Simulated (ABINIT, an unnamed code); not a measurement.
# How the form of the self-energy moves the gap of CuCl (R3m), part 2 of 2

Aim: compare treatments of exchange, screening and correlation for the gap of CuCl (R3m).

ABINIT 10.8.3; LDA and many-body steps on it, plane waves. Known limits of the many-body steps: not at the basis limit; d shell near the gap, gap tends to lie low; coarse k mesh.

So far. Step 4 (G0W0, Godby-Needs plasmon pole): The gap on the mesh goes from 0.40 eV to 1.54 eV, a correction of +1.14 eV. Step 5 (G0W0, Engel-Farid plasmon pole): Against G0W0 in ABINIT (4×4×4 mesh, 49 bands, screening to 114.3 eV, Godby-Needs plasmon pole), the gap moves by −0.157 eV.

In doubt: a PseudoDojo file used here is known to give poor structures and forces, which bears on pressures, cells, forces and phonons.

## Step 6: G0W0, von der Linden-Horsch plasmon pole

Level of this step: G0W0 on LDA, plane waves, norm-conserving pseudopotentials (ABINIT).

File run.abi:

```
acell 3*1.0 Angstrom
rprim 
  1.917158992637 1.106872260478 3.068559507900
  -1.917158992637 1.106872260478 3.068559507900
  -0.000000000000 -2.213744520957 3.068559507900
ntypat 2
znucl 29 17
natom 2
typat 1 2
xred 
  0.987294000000 0.987294000000 0.987294000000
  0.245706000000 0.245706000000 0.245706000000
pp_dirpath "pseudos"
pseudos "Cu.upf, Cl.upf"
ecut 38
ngkpt 4 4 4
nshiftk 1
shiftk 0 0 0
kptopt 1
chksymbreak 0
istwfk *1
occopt 1
irdwfk 1
optdriver 4
nband 49
gwcalctyp 0
ecutsigx 38
symsigma 1
nkptgw 1
kptgw 
  0.0000000000 0.0000000000 0.0000000000
bdgw 
  12 16
ecuteps 4.2
irdscr 1
ppmodel 3
indata_prefix "in"
outdata_prefix "out"
tmpdata_prefix "tmp"
```

Run with:

```console
$ OMP_NUM_THREADS=1 mpirun -n 4 abinit run.abi > log
```

Log:

```text
.Version 10.8.3 of ABINIT. v10.8.2 released Aug 2026.

 Symmetries : space group R3 m (#160); Bravais hR (rhombohedral)
[... echo of the input left out ...]
== DATASET  1 ==================================================================
-   mpi_nproc: 4, omp_nthreads: 1 (-1 if OMP is not activated)

--- !DatasetInfo
iteration_state: {dtset: 1, }
dimensions: {natom: 2, nkpt: 13, mband: 49, nsppol: 1, nspinor: 1, nspden: 1, mpw: 2970, }
cutoff_energies: {ecut:  38.0, pawecutdg:  -1.0, }
[...]
14   4.594 -11.479  -6.850  -4.206   0.890  -0.124 -11.103   0.376   4.970
       15  10.662 -11.649  -6.002  -4.583   0.891  -0.123 -10.701   0.948  11.610
       16  10.662 -11.649  -6.002  -4.583   0.891  -0.123 -10.701   0.948  11.610

== END DATASET(S) ==============================================================
================================================================================

 -outvars: echo values of variables after computation  --------
           etotal      0.0000000000E+00
            nband          49
             nkpt          13
          spgroup         160
 [... the other variables as echoed above ...]

 Calculation completed.
```

Numbers from this step:

- G0W0 gap on the points computed: 1.254 eV
- starting gap on the mesh: 0.3953 eV
- k of the valence top: 0, 0, 0
- k of the conduction bottom: 0, 0, 0
- least direct G0W0 gap on the computed points: 1.254 eV

Against G0W0 in ABINIT (4×4×4 mesh, 49 bands, screening to 114.3 eV, Godby-Needs plasmon pole), the gap moves by −0.284 eV.

## Step 7: One-shot Hartree-Fock

This step: one-shot Hartree-Fock on LDA, plane waves, norm-conserving pseudopotentials.

run.abi: that of step 6 with these lines changed.

```diff
@@ -24,4 +24,4 @@
 optdriver 4
-nband 49
-gwcalctyp 0
+nband 17
+gwcalctyp 5
 ecutsigx 38
@@ -33,5 +33,4 @@
   12 16
-ecuteps 4.2
-irdscr 1
-ppmodel 3
+ixc_sigma 40
+fftgw 31
 indata_prefix "in"
```

Log:

```text
.Version 10.8.3 of ABINIT. v10.8.2 released Aug 2026.

 Symmetries : space group R3 m (#160); Bravais hR (rhombohedral)
[... echo of the input left out ...]
== DATASET  1 ==================================================================
-   mpi_nproc: 4, omp_nthreads: 1 (-1 if OMP is not activated)

--- !DatasetInfo
iteration_state: {dtset: 1, }
dimensions: {natom: 2, nkpt: 13, mband: 17, nsppol: 1, nspinor: 1, nspden: 1, mpw: 2970, }
cutoff_energies: {ecut:  38.0, pawecutdg:  -1.0, }
[...]
14   4.594 -11.479  -6.850   0.000   1.000   0.000  -6.850   4.628   9.222
       15  10.662 -11.649  -6.002   0.000   1.000   0.000  -6.002   5.647  16.309
       16  10.662 -11.649  -6.002   0.000   1.000   0.000  -6.002   5.647  16.309

== END DATASET(S) ==============================================================
================================================================================

 -outvars: echo values of variables after computation  --------
           etotal      0.0000000000E+00
            nband          17
             nkpt          13
          spgroup         160
 [... the other variables as echoed above ...]

 Calculation completed.
```

Hardware: 4 MPI ranks.

This step gave:

```yaml
quasiparticle_gap_on_the_points_computed: 12.01 eV
starting_gap_on_the_mesh: 0.3953 eV
k_of_the_valence_top: 0, 0, 0
k_of_the_conduction_bottom: 0, 0, 0
least_direct_quasiparticle_gap_on_the_computed_points: 12.01 eV
```

Against G0W0 in ABINIT (4×4×4 mesh, 49 bands, screening to 114.3 eV, Godby-Needs plasmon pole), the gap moves by +10.471 eV.

## Step 8: Side by side

```
                                     run   mesh  bands  screening cutoff (eV)  DFT gap (eV)  gap on the mesh (eV)  direct (eV)  ε∞ used
          G0W0, Godby-Needs plasmon pole  4×4×4     49                  114.3         0.395                 1.538        1.538    23.79
          G0W0, Engel-Farid plasmon pole  4×4×4     49                  114.3         0.395                 1.381        1.381    23.79
G0W0, von der Linden-Horsch plasmon pole  4×4×4     49                  114.3         0.395                 1.254        1.254    23.79
                   one-shot Hartree-Fock  4×4×4      -                      -         0.395                12.009       12.009        -
```

## Step 9: Summary of results

| Item | Value |
| --- | --- |
| G0W0, Godby-Needs plasmon pole | 1.538 eV |
| G0W0, Engel-Farid plasmon pole | 1.381 eV |
| G0W0, von der Linden-Horsch plasmon pole | 1.254 eV |
| one-shot Hartree-Fock | 12.009 eV |
| known limits | not at the basis limit; d shell near the gap, gap tends to lie low; coarse k mesh |

**Reading.** G0W0, Engel-Farid plasmon pole: −0.157 eV against G0W0, Godby-Needs plasmon pole. G0W0, von der Linden-Horsch plasmon pole: −0.284 eV against G0W0, Godby-Needs plasmon pole. One-shot Hartree-Fock: +10.471 eV against G0W0, Godby-Needs plasmon pole. Bare exchange alone opens the gap to 12.01 eV; against G0W0, correlation takes back 10.47 eV. Bands and cutoff are finite, so the gap is not at the basis limit. The miss can reach some tenths of an eV and take either sign; the mesh is an error of its own. In the G0W0 runs levels were corrected at 1 k point alone, so a gap called «on the mesh» is the least over those, and an edge elsewhere would be missed. The 4×4×4 mesh is coarse for this cell, which bears on the long-range parts of exchange and screening. A d shell, filled or nearly so, lies near the gap. One-shot GW converges very slowly in bands there, not always from below, and on a semilocal start the gap tends to come out low; starts rich in exact exchange can overshoot instead.

[Paths, hosts, dates, memory and timing lines, banners, echoed tables and standing remarks are left out of the program output.]

[Logs are printed without paths, hosts, clocks, repeated set-up lines and the standing remarks that a program may print on its own settings, such as how far it seeks lower states.]

[Runs of the session that timed out or met a known fault of the program may be left out.]

[Hosts, paths, dates, database ids (printed as entryN), source tags and the programs' standing remarks are cut or masked in the printed files.]

[G0W0 gaps are taken among the corrected bands and points alone; a level outside them can change the order at an edge.]

[Where the unnamed code stands beside ABINIT at settings called matched, ABINIT's density can come from a denser mesh and the files from another edition; pairs whose starting gaps differed by over 0.03 eV were left out, so agreement reads better than it is.]
